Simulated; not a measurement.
# N_i (6-fold void) (−1) in a 72-atom cell of AlN (P6_3mc), part 2 of 2

How does the lattice of AlN (P6_3mc) respond to N_i (6-fold void) at charge −1, and which states lie at the filling edge? The model is a cell of 72 host atoms with 1 N put in.

Plane-wave PAW DFT, r2SCAN; relaxation and single points of a defect supercell at fixed charge in a uniform background.

So far: Set-up; Geometry, r2SCAN.

**3. Single point**

Level of this step: plane-wave PAW DFT, r2SCAN; single point of a charged defect supercell on the structure relaxed with r2SCAN; PAW set soft_1.

Defect states can disperse in a cell of this size, so the energy is taken again at a 2×2×2 shifted mesh, on the relaxed structure. This run also reports how far each state near the gap is spread, and the spin density at the nuclei.

The sampling is now a 2×2×2 shifted mesh.

qm1_M2.point/input.yaml reads:

```yaml
crystal:
  checkpoint: "../qm1_M2.relax.run"
  host: checkpoint
total_charge: -1
basis:
  ecutwfc: 500
  xc_grid: 2
hamiltonian:
  xc: r2scan
  pseudopotentials: { kind: paw, paw: { folder: soft_1 } }
kpoints:
  mp_grid: { grid: [2, 2, 2], shift: [0.5, 0.5, 0.5] }
magnetization:
  spin_polarized: true
  initial_magnetization: 2
  spin_locking: { lock_magnetization: hard }
scf:
  occupations: { method: fermi_dirac, width: 0.01 }
  max_iter: 80
output:
  forces: true
  eigenvalues: true
  charged_corrections:
    epsilon: [4.49, 4.49, 4.72]
    static_epsilon: [8.15, 8.15, 9.65]
    defect_position: [0.768304, 0.717485, 0.095]
  eigenstates: { localisation: true }
  populations: true
  efg: {}
  band_densities: [{ bands: [v1, v1] }, { bands: [c1, c1] }]
  write_density: true
  write_potential: true
  volumetric_format: npy
  elf: true
checkpoint:
  read: "../qm1_M2.relax.run"
  write: "../qm1_M2.point.run"
  compress: false
  write_wavefunctions: false
  write_every: 100000
```

Run with:

```
dft run input.yaml --threads 4 --pin off --max-ram 15073MiB --backend cpu --events-out ev --progress --plain --runs-dir out
```

Numbers of over 12 decimals in the logs are rounded to 6 here.

The log of the run:

```text
[...]
crystal.checkpoint: the structure is that of <dir>, a `relax` run, at its step 27: its result, under r2scan at a charge of -1 e; 73 atoms read, 0 with a starting moment; crystal.structure_sha256 for this input is
[...]
Crystal: 73 atoms, lattice volume = 748.907 Å³
Basis set: ecut = 500 eV, 18913 PW (Γ), exchange–correlation on 144×144×150 points (8 copies of the dense FFT grid, shifted against one another)
Bands: 221, of which v1, the nominal top of the filled ones, is band 147 counted from 1 (146 counted from 0)
Symmetry: 1 space group operations
[...]
k-points: 4 of 8 (time reversal used)
[...]
Stability of the state it starts from, as read at its close in the collinear treatment: not read, because the mixer in use, unlike msr1, does not test its closes by its own steps (another_mixer); its run was given moments
Starting moments: Σ|m| = 2 μB on 73 of 73 sites; this step starts from the density that it was given
[...]
SCF iter   8: F=-33793.617445 eV  HF=-33793.617445 eV  |F-HF|=8.09e-9  |Δ(HF+E_count)|=   2.97e-7  Δρ=1.68e-6 (↑1.52e-6 ↓1.68e-6)  dr2=4.15e-8  dr2_τ=7.06e-10  dr2_m=2.34e-9  M=2.000 μB ∫|m|=2.210 μB  ethr=3.40e-11  ⟨swp⟩=11.9  Hψ=11868  notcnv=0
SCF 1 converged in 8 iterations: F = -33793.617445 eV  dr2 = 4.15e-8
[...]
this state was not tested for a lower state beside it, because the mixer in use, unlike msr1, does not test its closes by its own steps (another_mixer; see scf.mixing.algorithm and scf.lower_state_search)
SCF converged after 8 iterations
Magnetization: 2.0000 μB (148.0000 up, 146.0000 down)
Absolute magnetization: 2.2134 μB (∫|ρ↑−ρ↓|, with the PAW one-centre terms)
[...]
Per-site moments (μB) at R_I (Å): [(6.08477065260006e-6, 0.775542), (0.000212585, 0.775598), (0.000590029, 0.779319), [... 70 left out ...]
Free energy (F): -33793.617445 eV
[...]
Internal energy: -33793.617445 eV  (E = F + TS)
E sigma→0 (E₀):  -33793.617445 eV
Fermi energy:    9.196313 (↑ 10.395698, ↓ 9.196313) eV
[...]
--- Forces (eV/Å), atoms counted from 1 ---
  atom   1  Al     0.01864846    -0.00983616    -0.02051517
  atom   2  Al    -0.02770066     0.01684241    -0.02199722
  [... 30 atoms left out ...]
  atom  33  Al     0.02430100    -0.03216626    -0.00965396
  [... 4 atoms left out ...]
  atom  38  Al    -0.01400719    -0.00185116     0.00451690
  [... 2 atoms left out ...]
  atom  41  Al     0.02263385    -0.01686785    -0.02528673
  [... 18 atoms left out ...]
  atom  60  N     -0.04220287     0.01639867     0.04568825
  [... 1 atom left out ...]
  atom  62  Al    -0.02337135     0.01369584    -0.01169992
  [... 2 atoms left out ...]
  atom  65  Al     0.03886493    -0.00640708    -0.01265523
  [... 2 atoms left out ...]
  atom  68  N     -0.03122576     0.00569551     0.01046768
  [... 1 atom left out ...]
  atom  70  Al    -0.00657763     0.01331132    -0.00377734
  atom  71  N      0.01761571    -0.00231576     0.03380770
  [... 1 atom left out ...]
  atom  73  N      0.01578457    -0.01104718    -0.04250435
  max |Σ_I F_I| component: 5.85e-2 eV/Å
--- PAW observables at the nuclei: V_zz in 10²¹ V/m², potentials from the cell's mean, atoms counted from 1 ---
  [... 64 lines on atoms farther from the defect left out ...]
  atom  33  Al V_zz =    -1.467139   η = 0.7364   by run symmetry: allowed
            electrostatic potential = -1230.759018 V   contact ρ = 10108.054918 e/Å³   contact ρ_s (e/Å³): all electrons -0.049541, valence -0.046168
  [... 8 lines on atoms farther from the defect left out ...]
  atom  38  Al V_zz =    -2.326426   η = 0.9490   by run symmetry: allowed
[...]
atom  41  Al V_zz =    +0.967757   η = 0.8441   by run symmetry: allowed
[...]
atom  60  N  V_zz =    -2.839842   η = 0.0131   by run symmetry: allowed
[...]
atom  62  Al V_zz =    -3.492122   η = 0.1511   by run symmetry: allowed
[...]
atom  65  Al V_zz =    -1.459229   η = 0.7431   by run symmetry: allowed
[...]
atom  68  N  V_zz =    +0.526826   η = 0.5988   by run symmetry: allowed
[...]
atom  70  Al V_zz =    -2.317373   η = 0.9403   by run symmetry: allowed
[...]
atom  71  N  V_zz =    -0.388645   η = 0.3771   by run symmetry: allowed
[...]
atom  73  N  V_zz =   -10.683771   η = 0.0027   by run symmetry: allowed
[...]
F Makov-Payne    = n/a  (the rows are of the electrons' constant alone; dft place-levels tells what screens the charge)
[...]
--- Band table (eV; the first three rows and the last of 8) ---
[...]
[... further k-points left out ...]
--- Löwdin populations: 73 sites ---
  site symbol       q [e]    m [muB]
     0     Al      1.8697    -0.0000
     1     Al      1.8699     0.0007
  [... 30 atoms left out ...]
    32     Al      1.8634    -0.0129
  [... 4 atoms left out ...]
    37     Al      1.8745    -0.0216
  [... 2 atoms left out ...]
    40     Al      1.8652    -0.0163
  [... 18 atoms left out ...]
    59      N      6.0688     0.0167
  [... 1 atom left out ...]
    61     Al      1.8831    -0.0253
  [... 2 atoms left out ...]
    64     Al      1.8633    -0.0128
  [... 2 atoms left out ...]
    67      N      6.0127     0.1781
  [... 1 atom left out ...]
    69     Al      1.8745    -0.0215
    70      N      6.0226     0.1639
  [... 1 atom left out ...]
    72      N      5.6527     1.2916
  spilling = 0.008580 (of n_electrons = 294.000000)
--- Band densities, each state counted as filled ---
  window                                       electrons  max residual (eV)  cut levels
  bands: [v1, v1]                    1.000000 + 1.000000             6.5e-5           0
  bands: [c1, c1]                    1.000000 + 1.000000             4.5e-5           0
```

Wall time 3.5 min (4 threads of Arm Neoverse V1, shared host); peak memory 4.6 GiB; 13 min of CPU time.

Reading the cycles: dr2 is the Hartree energy of the density residual (eV), the measure of convergence; HF is the Harris–Foulkes estimate of the energy, which meets the free energy F at convergence.

Under r2SCAN at a 2×2×2 shifted mesh the largest force component on this structure is 0.06 eV/Å.

From eigenstates.tsv, first k-point; energies on the run's zero. The participation number counts the atoms that a state is spread over, of 73; bands count from 0.

| spin | band | energy (eV) | occupation | participation | largest share on | share |
| --- | --- | --- | --- | --- | --- | --- |
| down | 140 | 6.613 | 1.00 | 23.3 | N39 | 0.13 |
| down | 141 | 6.674 | 1.00 | 39.0 | N23 | 0.05 |
| down | 142 | 6.715 | 1.00 | 35.7 | N36 | 0.06 |
| down | 143 | 6.749 | 1.00 | 36.3 | N39 | 0.06 |
| down | 144 | 6.863 | 1.00 | 31.2 | N60 | 0.09 |
| down | 145 | 8.560 | 1.00 | 4.6 | N73 | 0.41 |
| down | 146 | 9.831 | 0.00 | 4.2 | N73 | 0.46 |
| down | 147 | 10.582 | 0.00 | 3.3 | N73 | 0.53 |
| down | 148 | 12.965 | 0.00 | 67.2 | Al14 | 0.03 |
| down | 149 | 13.030 | 0.00 | 64.4 | Al49 | 0.03 |
| down | 150 | 13.089 | 0.00 | 66.0 | N19 | 0.02 |
| up | 142 | 6.664 | 1.00 | 39.9 | N55 | 0.05 |
| up | 143 | 6.713 | 1.00 | 39.6 | N39 | 0.05 |
| up | 144 | 6.817 | 1.00 | 32.4 | N60 | 0.09 |
| up | 145 | 7.934 | 1.00 | 5.7 | N73 | 0.36 |
| up | 146 | 8.106 | 1.00 | 4.9 | N73 | 0.37 |
| up | 147 | 8.244 | 1.00 | 4.8 | N73 | 0.41 |
| up | 148 | 12.940 | 0.00 | 67.2 | Al14 | 0.03 |
| up | 149 | 13.018 | 0.00 | 64.0 | Al49 | 0.03 |
| up | 150 | 13.071 | 0.00 | 66.7 | Al5 | 0.02 |
| up | 151 | 13.206 | 0.00 | 64.8 | Al42 | 0.03 |
| up | 152 | 13.297 | 0.00 | 65.9 | Al2 | 0.03 |

Under r2SCAN at the first k-point of a 2×2×2 shifted mesh, the highest filled state is spin down, spread over 5 of 73 atoms, and the lowest empty one, 1.27 eV above it, is spin down, spread over 4 of 73 atoms.

Löwdin populations of the atoms near the centre, and their excess over far atoms of the same element, which can also hold differences between inequivalent host sites (the log counts sites from 0):

| atom | distance from the centre (Å) | electrons | excess |
| --- | --- | --- | --- |
| N73 | 0.83 | 5.653 | -0.423 |
| Al62 | 1.75 | 1.883 | 0.013 |
| Al70 | 1.80 | 1.875 | 0.005 |
| Al65 | 1.81 | 1.863 | -0.006 |
| N68 | 1.92 | 6.013 | -0.063 |
| N71 | 1.94 | 6.023 | -0.053 |
| N60 | 2.06 | 6.069 | -0.007 |
| Al38 | 2.71 | 1.874 | 0.005 |

The largest moments in the atoms' spheres: N73 0.96, N36 0.14, N68 0.14, N39 0.13, N71 0.13, N60 0.01 μB.

Isotropic hyperfine couplings from the contact spin densities (Fermi contact term with core polarisation, no dipolar part), the largest:

| atom | isotope | distance from the centre (Å) | contact spin density (e/Å³) | A (MHz) |
| --- | --- | --- | --- | --- |
| Al9 | 27Al | 4.69 | 0.365 | 31.5 |
| Al49 | 27Al | 3.63 | 0.363 | 31.3 |
| N73 | 14N | 0.83 | 1.16 | 27.7 |
| N36 | 14N | 2.87 | 0.882 | 21.1 |
| N68 | 14N | 1.92 | 0.877 | 21.0 |
| Al38 | 27Al | 2.71 | -0.222 | -19.1 |
| Al70 | 27Al | 1.80 | -0.221 | -19.1 |
| Al62 | 27Al | 1.75 | -0.197 | -17.0 |
| N39 | 14N | 2.88 | 0.704 | 16.8 |
| N71 | 14N | 1.94 | 0.702 | 16.8 |

Spin density in the bc plane at fractional x = 0.768, through the centre, with atoms of Al and N within 0.45 Å of it.

Ten even steps from '0' (-0.01 e/Å³) to '9' (0.31 e/Å³), each cell a mean:
```
00000000000000000000000000
00000000000000000000000000
00000000000000000000000000
00000000000000000000000000
00000000000000000000000000
00000000000000000000000000
00000000000000000000000000
00000000000000000000000000
00000000000000000000000000
00000000000000000000000000
00000000000000000000000000
00000000000000000000000000
00000000000000000000000000
00000000000000000000000000
00000000000000000000000000
00000000000000000000000000
00000000000000000000000000
00000000000000000000000011
00000000000000000000025221
00000000000000000000029600
00000000000000000012002200
00000000000000000034200000
00000000000000000135300000
00000000000000000011100000
```
Columns run along b (9.3 Å), rows up along c (10.0 Å). Atoms in or near the plane, at fractional coordinates: Al at (0.22, 0.50), N at (0.22, 0.19), Al at (0.22, 0.00), N at (0.22, 0.69), Al at (0.55, 0.50), N at (0.54, 0.21), Al at (0.56, 0.01), N at (0.56, 0.69), Al at (0.89, 0.50), N at (0.90, 0.20), Al at (0.88, 0.00), N at (0.89, 0.69).

Valence density in the bc plane at fractional x = 0.768, through the centre, with atoms of Al and N within 0.45 Å of it. It is the smooth field of the valence electrons, not physical close to the nuclei.

Ten even steps from '0' (0.0 e/Å³) to '9' (3.4 e/Å³), each cell a mean:
```
01000000001000000000000000
01000000000000000000000000
00000000000000000000000000
00000000000000000000000000
00000000000000000000000000
00002331000012321000012221
00015984100026862000137852
00015994100027983100149972
00002542000014641000025631
00001110000001210000001110
00000000000000000000000000
00000000000000000000000000
00000000000000000000000000
00000000000000000000000000
00000000000000000000000000
00000000000000000000000000
00000000000001100000000000
00002331000024531000013431
00015884100148951000138972
00016994100137841000037962
00013542000012310000013421
00001110000000100111001100
00000000000000000111100000
00000000000000000011000000
```
Columns run along b (9.3 Å), rows up along c (10.0 Å). Atoms in or near the plane, at fractional coordinates: Al at (0.22, 0.50), N at (0.22, 0.19), Al at (0.22, 0.00), N at (0.22, 0.69), Al at (0.55, 0.50), N at (0.54, 0.21), Al at (0.56, 0.01), N at (0.56, 0.69), Al at (0.89, 0.50), N at (0.90, 0.20), Al at (0.88, 0.00), N at (0.89, 0.69).

Electrostatic potential energy in the bc plane at fractional x = 0.768, through the centre, with atoms of Al and N within 0.45 Å of it. With pseudopotentials it is smooth inside the atoms' cores, unlike the true potential.

Ten even steps from '0' (-32 eV) to '9' (11 eV), each cell a mean:
```
99976886799966876899768976
99986567899986668999976668
99999889999999899999998889
99999999999999999999999999
88899999988899999988999999
87888668877898789877897789
88884005888872027888861038
99983004999971006999950028
99997448999995348999984369
99997678999997779999987789
99976776899866666899866667
89867996799868986899769976
99976886799867976899868976
99986667999976567999976568
99999889999998889999998889
99999999999999999999999999
88899999988999999888999999
87898678888985479877886579
88884016988950038878861027
99982005999961149999971028
99997348999997789999996579
99998778999987678999987789
99976766899866876888866767
99967996799868996799769976
```
Columns run along b (9.3 Å; values clipped at the 3rd and 97th percentile), rows up along c (10.0 Å). Atoms in or near the plane, at fractional coordinates: Al at (0.22, 0.50), N at (0.22, 0.19), Al at (0.22, 0.00), N at (0.22, 0.69), Al at (0.55, 0.50), N at (0.54, 0.21), Al at (0.56, 0.01), N at (0.56, 0.69), Al at (0.89, 0.50), N at (0.90, 0.20), Al at (0.88, 0.00), N at (0.89, 0.69).

From the caveats of place-levels on the r2SCAN run of this state at a 2×2×2 shifted mesh, each cut to its opening words:

- charge −1 (2 μB): its displacements don't fall off away from the defect: farther atoms stand 0.024 Å off the host's places
- charge −1 (2 μB): flagged: stability check not made

**4. What came out**

```
charge                                                                 : −1
total moment                                                           : 2.00 μB, locked in the input
energy over the lowest state of this charge, uncorrected               : 2.86 eV
energy gained in the first finished relaxation of this state as set up : 5.72 eV, from the start as set up
largest displacement from the places given at the start                : 0.83 Å
neighbours of N73                                                      : Al 1.85, Al 1.89, Al 1.89, N 2.25, N 2.25, N 2.33, N 2.33, N 2.37 Å
correction by place-levels, image charge and alignment (r2SCAN)        : 0.12 eV
highest filled state at the first k-point                              : spin down, spread over 5 of 73 atoms
lowest empty state at the first k-point                                : 1.27 eV above it, spin down, spread over 4 of 73 atoms
largest moment in an atom's sphere                                     : 0.96 μB on N73
largest contact hyperfine coupling                                     : 32 MHz (27Al, Al9)
```

What this shows: At charge −1 the cell relaxes by 5.72 eV from its start (a figure that depends in part on that start) in its first finished relaxation; after the last one (r2SCAN) atoms stand up to 0.83 Å from the places given at the start; at the first k-point the highest filled state is spread over 5 of 73 atoms and the lowest empty one lies 1.27 eV above it. place-levels (r2SCAN) holds charge −1 at 0 μB (lowest) and 2 μB (2.85 eV over the lowest), and puts (0/−1) at 2.13 eV and (−1/−2) at 5.79 eV (no change of the lowest state) above the valence top, with a gap of 4.88 eV. Another run of this charge, with another spin or start, lies 2.86 eV lower under r2SCAN at a 2×2×2 shifted mesh, so this is not the ground state. The energy fell by 5.722 eV from the randomly displaced start; against the sites as typed, N73 ends farthest off, by 0.83 Å, once the mean shift is taken out. N73 ends 0.83 Å from where it was put, so the defect's name tells the start alone. Keep in mind: r2SCAN makes the gap too small and tends to spread out bound carriers.

[Logs are printed without paths, hosts, clocks, repeated set-up lines and the standing remarks that a program may print on its own settings, such as how far it seeks lower states.]

[Hosts, paths, dates, database ids (printed as entryN), source tags and the programs' standing remarks are cut or masked in the printed files.]

[A defect's name tells the site on which it was built; relaxed atoms can leave that site.]

[For some hosts the program warned that the k-mesh of the response run may be too coarse for force constants and the static dielectric constant; such warnings are not shown here.]
